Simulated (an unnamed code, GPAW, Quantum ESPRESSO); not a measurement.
# Bands by layer and vacuum level of the (010) face of P (16-atom slab), part 4 of 9

Aim: the bands that angle-resolved photoemission would see on the (010) face of P (16-atom slab), and the vacuum level.

What experiments report for this system:
- Relaxation, buckling: height difference between P1 and P2 top surface atoms: 0.05 Å (photoelectron diffraction; cleaved commercial single crystal in vacuum; uncertainty equals the value, consistent with zero; only subtle R-factor improvement, several local minima). “Surface Structure Determination of Black Phosphorus Using Photoelectron Diffraction”, 2015, arxiv:1511.02668.

unnamed code, Quantum ESPRESSO 7.5 and GPAW 26.7.0; DFT, PBEsol, plane-wave PAW, default files, scalar-relativistic (the session's first sound run).

So far, work function, upper face (eV): step 3 (relaxing the atoms) 4.46; step 4 (bands by layer) 4.42.

## (5) The same cell in Quantum ESPRESSO

This step: DFT, PBEsol, plane waves, ultrasoft GBRV pseudopotentials, scalar-relativistic (Quantum ESPRESSO 7.5).

The main run's cell is run in Quantum ESPRESSO, with other potentials, to see which digits hang on the program.

The input, scf.in:

```
&control
  calculation = 'scf'
  prefix = 'pes'
  outdir = './tmp'
  pseudo_dir = './pp'
  tprnfor = .true.
/
&system
  ibrav = 0
  nat = 16
  ntyp = 1
  ecutwfc = 40.0
  ecutrho = 200.0
  occupations = 'smearing'
  nbnd = 57
  smearing = 'fd'
  degauss = 0.00147
/
&electrons
  conv_thr = 9.6e-08
  mixing_beta = 0.3
  electron_maxstep = 120
  mixing_mode = 'local-TF'
/
ATOMIC_SPECIES
P 30.9738 p_pbesol_v1.5.uspp.F.UPF
CELL_PARAMETERS angstrom
 3.316400000 0.000000000 0.000000000
 0.000000000 4.379300000 0.000000000
 0.000000000 0.000000000 30.856768160
ATOMIC_POSITIONS crystal
P 1.000000000 0.919073801 0.786055022
P 0.500000000 0.580926199 0.786055022
P 0.500000000 0.419890500 0.716996113
P 1.000000000 0.080109500 0.716996113
P 0.500000000 0.919863861 0.619653170
P 1.000000000 0.580136139 0.619653170
P 1.000000000 0.419320000 0.550414091
P 0.500000000 0.080680000 0.550414091
P 1.000000000 0.919320000 0.449585909
P 0.500000000 0.580680000 0.449585909
P 0.500000000 0.419863861 0.380346830
P 1.000000000 0.080136139 0.380346830
P 0.500000000 0.919890500 0.283003887
P 1.000000000 0.580109500 0.283003887
P 1.000000000 0.419073802 0.213944978
P 0.500000000 0.080926199 0.213944978
K_POINTS automatic
8 6 1 0 0 0
```

Launch:

```sh
OMP_NUM_THREADS=1 mpirun -n 8 pw.x -nk 4 -in scf.in > scf.out
```

Log:

```text
Program PWSCF v.7.5 starts

     This program is part of the open-source Quantum ESPRESSO suite
     for quantum simulation of materials; please cite
         "P. Giannozzi et al., J. Phys.:Condens. Matter 21 395502 (2009);
         "P. Giannozzi et al., J. Phys.:Condens. Matter 29 465901 (2017);
         "P. Giannozzi et al., J. Chem. Phys. 152 154105 (2020);
          URL
     in publications or presentations arising from this work. More details at

     Parallel version (MPI & OpenMP), running on       8 processor cores
     Number of MPI processes:                 8
     Threads/MPI process:                     1

     MPI processes distributed on     1 nodes
     228606 MiB available memory on the printing compute node when the environment starts

     Current dimensions of program PWSCF are:
     Max number of different atomic species (ntypx) = 10
     Max number of k-points (npk) =  40000
     Max angular momentum in pseudopotentials (lmaxx) =  4
     Message from routine setup:
     using ibrav=0 with symmetry is DISCOURAGED, use correct ibrav instead

     K-points division:     npool     =       4
     R & G space division:  proc/nbgrp/npool/nimage =       2
     Subspace diagonalization in iterative solution of the eigenvalue problem:
     a serial algorithm will be used

     Parallelization info
     --------------------
     sticks:   dense  smooth     PW     G-vecs:    dense   smooth      PW
     Min         414     330     99                72272    51732    8581
     Max         415     331    100                72279    51747    8590
     Sum         829     661    199               144551   103479   17171

     Using Slab Decomposition

     bravais-lattice index     =            0
     lattice parameter (alat)  =       6.2671  a.u.
     unit-cell volume          =    3024.2566 (a.u.)^3
     number of atoms/cell      =           16
     number of atomic types    =            1
     number of electrons       =        80.00
     number of Kohn-Sham states=           57
     kinetic-energy cutoff     =      40.0000  Ry
     charge density cutoff     =     200.0000  Ry
     scf convergence threshold =      9.6E-08
     mixing beta               =       0.3000
     number of iterations used =            8  local-TF  mixing
     Exchange-correlation= SLA  PW   PSX  PSC
                           (   1   4  10   8   0   0   0)

     celldm(1)=   6.267088  celldm(2)=   0.000000  celldm(3)=   0.000000
     celldm(4)=   0.000000  celldm(5)=   0.000000  celldm(6)=   0.000000

     crystal axes: (cart. coord. in units of alat)
               a(1) = (   1.000000   0.000000   0.000000 )
               a(2) = (   0.000000   1.320498   0.000000 )
               a(3) = (   0.000000   0.000000   9.304296 )

     reciprocal axes: (cart. coord. in units 2 pi/alat)
               b(1) = (  1.000000  0.000000  0.000000 )
               b(2) = (  0.000000  0.757290  0.000000 )
               b(3) = (  0.000000  0.000000  0.107477 )

     PseudoPot. # 1 for P  read from file:
     ./pp/p_pbesol_v1.5.uspp.F.UPF
     Pseudo is Ultrasoft + core correction, Zval =  5.0
     Generated by new atomic code, or converted to UPF format
     Using radial grid of  903 points,  6 beta functions with:
                l(1) =   0
                l(2) =   0
                l(3) =   1
                l(4) =   1
                l(5) =   2
                l(6) =   2
     Q(r) pseudized with  8 coefficients,  rinner =    1.300   1.300   1.300
                                                       1.300   1.300

     atomic species   valence    mass     pseudopotential
     P                 5.00    30.97380     P ( 1.00)

      8 Sym. Ops., with inversion, found ( 6 have fractional translation)

   Cartesian axes

     site n.     atom                  positions (alat units)
         1        P      tau(   1) = (   1.0000000   1.2136352   7.3136888  )
         2        P      tau(   2) = (   0.5000000   0.7671120   7.3136888  )
         3        P      tau(   3) = (   0.5000000   0.5544646   6.6711443  )
         4        P      tau(   4) = (   1.0000000   0.1057844   6.6711443  )
         5        P      tau(   5) = (   0.5000000   1.2146785   5.7654367  )
         6        P      tau(   6) = (   1.0000000   0.7660687   5.7654367  )
         7        P      tau(   7) = (   1.0000000   0.5537113   5.1212158  )
         8        P      tau(   8) = (   0.5000000   0.1065378   5.1212158  )
         9        P      tau(   9) = (   1.0000000   1.2139603   4.1830805  )
        10        P      tau(  10) = (   0.5000000   0.7667869   4.1830805  )
        11        P      tau(  11) = (   0.5000000   0.5544294   3.5388596  )
        12        P      tau(  12) = (   1.0000000   0.1058196   3.5388596  )
        13        P      tau(  13) = (   0.5000000   1.2147137   2.6331520  )
        14        P      tau(  14) = (   1.0000000   0.7660335   2.6331520  )
        15        P      tau(  15) = (   1.0000000   0.5533862   1.9906075  )
        16        P      tau(  16) = (   0.5000000   0.1068629   1.9906075  )

     number of k points=    20  Fermi-Dirac smearing, width (Ry)=  0.0015
                       cart. coord. in units 2pi/alat
        k(    1) = (   0.0000000   0.0000000   0.0000000), wk =   0.0416667
        k(    2) = (   0.0000000   0.1262150   0.0000000), wk =   0.0833333
        k(    3) = (   0.0000000   0.2524300   0.0000000), wk =   0.0833333
        k(    4) = (   0.0000000  -0.3786450   0.0000000), wk =   0.0416667
        k(    5) = (   0.1250000   0.0000000   0.0000000), wk =   0.0833333
        k(    6) = (   0.1250000   0.1262150   0.0000000), wk =   0.1666667
        k(    7) = (   0.1250000   0.2524300   0.0000000), wk =   0.1666667
        k(    8) = (   0.1250000  -0.3786450   0.0000000), wk =   0.0833333
        k(    9) = (   0.2500000   0.0000000   0.0000000), wk =   0.0833333
        k(   10) = (   0.2500000   0.1262150   0.0000000), wk =   0.1666667
        k(   11) = (   0.2500000   0.2524300   0.0000000), wk =   0.1666667
        k(   12) = (   0.2500000  -0.3786450   0.0000000), wk =   0.0833333
        k(   13) = (   0.3750000   0.0000000   0.0000000), wk =   0.0833333
        k(   14) = (   0.3750000   0.1262150   0.0000000), wk =   0.1666667
        k(   15) = (   0.3750000   0.2524300   0.0000000), wk =   0.1666667
        k(   16) = (   0.3750000  -0.3786450   0.0000000), wk =   0.0833333
        k(   17) = (  -0.5000000   0.0000000   0.0000000), wk =   0.0416667
        k(   18) = (  -0.5000000   0.1262150   0.0000000), wk =   0.0833333
[...]
estimated scf accuracy    <       0.00004727 Ry

     iteration # 11     ecut=    40.00 Ry     beta= 0.30
     Davidson diagonalization with overlap
     ethr =  5.91E-08,  avg # of iterations =  2.7

     negative rho (up, down):  1.473E-03 0.000E+00

     total energy              =    -247.63607609 Ry
     estimated scf accuracy    <       0.00001049 Ry

     iteration # 12     ecut=    40.00 Ry     beta= 0.30
     Davidson diagonalization with overlap
     ethr =  1.31E-08,  avg # of iterations =  4.7

     negative rho (up, down):  4.562E-04 0.000E+00

     total energy              =    -247.63605993 Ry
     estimated scf accuracy    <       0.00000734 Ry

     iteration # 13     ecut=    40.00 Ry     beta= 0.30
     Davidson diagonalization with overlap
     ethr =  9.17E-09,  avg # of iterations =  3.1

     negative rho (up, down):  2.983E-04 0.000E+00

     total energy              =    -247.63606069 Ry
     estimated scf accuracy    <       0.00000091 Ry

     iteration # 14     ecut=    40.00 Ry     beta= 0.30
     Davidson diagonalization with overlap
     ethr =  1.14E-09,  avg # of iterations =  4.2

     negative rho (up, down):  2.513E-04 0.000E+00

     total energy              =    -247.63606123 Ry
     estimated scf accuracy    <       0.00000025 Ry

     iteration # 15     ecut=    40.00 Ry     beta= 0.30
     Davidson diagonalization with overlap
     ethr =  3.18E-10,  avg # of iterations =  3.8

     negative rho (up, down):  2.453E-04 0.000E+00

     End of self-consistent calculation

          k = 0.0000 0.0000 0.0000 ( 12993 PWs)   bands (ev):

   -12.1647 -12.0924 -11.9848 -11.9392  -9.6696  -9.4955  -9.2560  -9.1420
    -5.8557  -5.8096  -5.7433  -5.7227  -3.2888  -3.0574  -2.6914  -2.3533
    -1.8735  -1.7423  -1.5518  -1.5253  -1.3029  -1.2743  -1.1844  -0.9957
    -0.5313  -0.4711  -0.3835  -0.3518   0.8122   0.9608   1.1465   1.2502
     1.2986   1.3883   1.4377   1.7915   2.4147   2.8530   3.4725   3.7367
     3.8751   4.1992   4.2893   4.4014   4.4535   4.5379   4.5883   4.6997
     5.5528   5.6996   5.8369   5.8707   6.4904   6.5525   6.6489   6.6828
     7.5112

          k = 0.0000 0.1262 0.0000 ( 12975 PWs)   bands (ev):

   -12.0049 -11.9343 -11.8300 -11.7868  -9.7453  -9.6084  -9.4332  -9.3625
    -6.0947  -6.0536  -5.9820  -5.9495  -3.5118  -3.4169  -3.3401  -3.2924
    -1.7428  -1.7082  -1.4950  -1.0326  -0.9785  -0.6067  -0.5491  -0.4936
    -0.4035  -0.3456  -0.2619  -0.2330   1.0988   1.1859   1.2993   1.3339
     1.5316   1.8245   1.8905   1.9577   2.1045   2.3155   2.6783   3.0072
     4.2993   4.5491   4.6633   4.7158   4.7414   4.9066   5.2820   5.3649
     5.4014   5.4814   5.4999   5.5137   6.3054   6.3212   6.3824   6.3874
     7.7761

          k = 0.0000 0.2524 0.0000 ( 12892 PWs)   bands (ev):

   -11.5408 -11.4772 -11.3849 -11.3506 -10.0983 -10.0544  -9.9940  -9.9917
    -6.3412  -6.1932  -5.9574  -5.8128  -4.8690  -4.6516  -4.3376  -4.1725
[...]
6.9072

          k = 0.0000-0.3786 0.0000 ( 12880 PWs)   bands (ev):

[...]
6.6238

          k = 0.1250 0.0000 0.0000 ( 12955 PWs)   bands (ev):

[...]
7.7105

          k = 0.1250 0.1262 0.0000 ( 12960 PWs)   bands (ev):

[...]
7.1879

          k = 0.1250 0.2524 0.0000 ( 12906 PWs)   bands (ev):

[...]
6.9689

          k = 0.1250-0.3786 0.0000 ( 12936 PWs)   bands (ev):

[...]
7.2236

          k = 0.2500 0.0000 0.0000 ( 12937 PWs)   bands (ev):

[...]
7.2923

          k = 0.2500 0.1262 0.0000 ( 12908 PWs)   bands (ev):

[...]
7.7626

          k = 0.2500 0.2524 0.0000 ( 12906 PWs)   bands (ev):

[...]
8.0887

          k = 0.2500-0.3786 0.0000 ( 12862 PWs)   bands (ev):

[...]
8.3129

          k = 0.3750 0.0000 0.0000 ( 12894 PWs)   bands (ev):

[...]
6.0827

          k = 0.3750 0.1262 0.0000 ( 12906 PWs)   bands (ev):

[...]
7.3113

          k = 0.3750 0.2524 0.0000 ( 12905 PWs)   bands (ev):

[...]
7.4267

          k = 0.3750-0.3786 0.0000 ( 12936 PWs)   bands (ev):

[...]
8.3103

          k =-0.5000 0.0000 0.0000 ( 12880 PWs)   bands (ev):

[...]
6.6165

          k =-0.5000 0.1262 0.0000 ( 12896 PWs)   bands (ev):

[...]
6.7341

          k =-0.5000 0.2524 0.0000 ( 12906 PWs)   bands (ev):

[...]
6.0295   6.0295   6.1621   6.1621   6.4460   6.4460   6.7050   6.7050
     7.9275

          k =-0.5000-0.3786 0.0000 ( 12932 PWs)   bands (ev):

    -8.7742  -8.7742  -8.7742  -8.7742  -8.7261  -8.7261  -8.7261  -8.7261
    -6.7387  -6.7387  -6.7387  -6.7387  -6.6685  -6.6685  -6.6685  -6.6685
    -2.2677  -2.2677  -2.2677  -2.2677  -2.0696  -2.0696  -2.0696  -2.0696
    -1.7381  -1.7381  -1.7381  -1.7381  -1.5516  -1.5516  -1.5516  -1.5516
     1.5505   1.5505   1.5505   1.5505   1.7503   1.7503   1.7503   1.7503
     5.4074   5.4074   5.4074   5.4074   5.7107   5.7107   5.7107   5.7107
     7.5342   7.5342   7.5342   7.5342   7.5882   7.5882   7.5883   7.5883
     8.3999

     the Fermi energy is     3.7643 ev

!    total energy              =    -247.63606127 Ry
     estimated scf accuracy    <       0.00000004 Ry
     smearing contrib. (-TS)   =      -0.00007508 Ry
     internal energy E=F+TS    =    -247.63598619 Ry

     The total energy is F=E-TS. E is the sum of the following terms:
     one-electron contribution =   -1666.11939131 Ry
     hartree contribution      =     860.88853296 Ry
     xc contribution           =     -93.77316898 Ry
     ewald contribution        =     651.36804114 Ry

     convergence has been achieved in  15 iterations

     negative rho (up, down):  2.453E-04 0.000E+00

     Forces acting on atoms (cartesian axes, Ry/au):

     atom    1 type  1   force =     0.00000000    0.00007539    0.00017172
     atom    2 type  1   force =     0.00000000   -0.00007539    0.00017172
     atom    3 type  1   force =     0.00000000    0.00084747   -0.00014435
     atom    4 type  1   force =     0.00000000   -0.00084747   -0.00014435
     atom    5 type  1   force =     0.00000000    0.00044301    0.00070136
     atom    6 type  1   force =     0.00000000   -0.00044301    0.00070136
     atom    7 type  1   force =     0.00000000    0.00238119   -0.00194897
     atom    8 type  1   force =     0.00000000   -0.00238119   -0.00194897
     atom    9 type  1   force =     0.00000000    0.00238119    0.00194897
     atom   10 type  1   force =     0.00000000   -0.00238119    0.00194897
     atom   11 type  1   force =     0.00000000    0.00044301   -0.00070136
     atom   12 type  1   force =     0.00000000   -0.00044301   -0.00070136
     atom   13 type  1   force =     0.00000000    0.00084747    0.00014435
     atom   14 type  1   force =     0.00000000   -0.00084747    0.00014435
     atom   15 type  1   force =     0.00000000    0.00007539   -0.00017172
     atom   16 type  1   force =     0.00000000   -0.00007539   -0.00017172

     Total force =     0.006612     Total SCF correction =     0.000448

     XML data file, charge density, pseudopotentials, collected wavefunctions

     Called by init_run:

     Called by electrons:

     Called by c_bands:

     Called by *egterg:

     Called by h_psi:

     General routines

     Parallel routines

=------------------------------------------------------------------------------=
   JOB DONE.
=------------------------------------------------------------------------------=
```

This step gave:

```
free energy  : -3369.2603 eV
Fermi energy : 3.764 eV
```

## (6) Quantum ESPRESSO: planar potential

pp.x writes the bare plus Hartree potential and average.x takes its planar mean, whose flat part in the vacuum is the vacuum level.

The input, pp.in:

```
&inputpp
  prefix = 'pes'
  outdir = './tmp'
  filplot = 'v.dat'
  plot_num = 11
/
```

The input, average.in:

```
1
v.dat
1.0
400
3
3.779
```

Launch:

```sh
OMP_NUM_THREADS=1 pp.x -in pp.in > pp.out
OMP_NUM_THREADS=1 average.x < average.in > average.out
```

Log:

```text
[banner, memory and clock lines left out]
Program POST-PROC v.7.5 starts

          URL

     ./tmp/pes.save/

     IMPORTANT: XC functional enforced from input :
     Exchange-correlation= PBESOL
                           (   1   4  10   8   0   0   0)
     Any further DFT definition will be discarded
     Please, verify this is what you really want

     G-vector sticks info

     negative rho (up, down):  2.453E-04 0.000E+00

     Calling punch_plot, plot_num =  11
     Writing data to file  v.dat
     Message from routine chdens:
     namelist plot not found or invalid, exiting
```

This step gave:

| Property | Result |
| --- | --- |
| work function, upper face | 4.417 eV |
| work function, lower face | 4.417 eV |

The planar mean, electrostatic potential oscillates, so the rows of the table below give means over windows of 2.62 Å about each position, cut where the curve ends. Its maxima inside the range that stand out by 2 % of the span (Å: eV): 7.6: -0.847, 10.3: 3.11, 12.8: -0.850, 15.4: 3.32, 18.1: -0.850, 20.6: 3.11, 23.2: -0.847. Its minima: 6.6: -18.2, 8.7: -18.3, 11.7: -18.3, 13.9: -18.3, 17.0: -18.3, 19.1: -18.3, 22.1: -18.3, 24.2: -18.2.

From the Fermi level. Planar mean, electrostatic potential against z; means over each step:

```
z (Å)  planar mean, electrostatic potential (eV)
 1.31                                       4.42
 3.93                                       4.28
 6.55                                      -6.49
 9.17                                      -5.95
11.79                                      -6.80
14.41                                      -5.72
17.03                                      -6.77
19.65                                      -5.81
22.27                                      -6.98
24.89                                      -5.23
27.51                                       4.39
30.13                                       4.42
```

(Part 4 of 9 ends here.)

[Logs are printed without paths, hosts, clocks, repeated set-up lines and the standing remarks that a program may print on its own settings, such as how far it seeks lower states.]

[Hosts, paths, dates, database ids (printed as entryN), source tags and the programs' standing remarks are cut or masked in the printed files.]

[Maps of the electrostatic potential energy from the unnamed code leave out the sawtooth potential of an applied field or a dipole correction, so their vacuum need not be flat; work functions include it.]
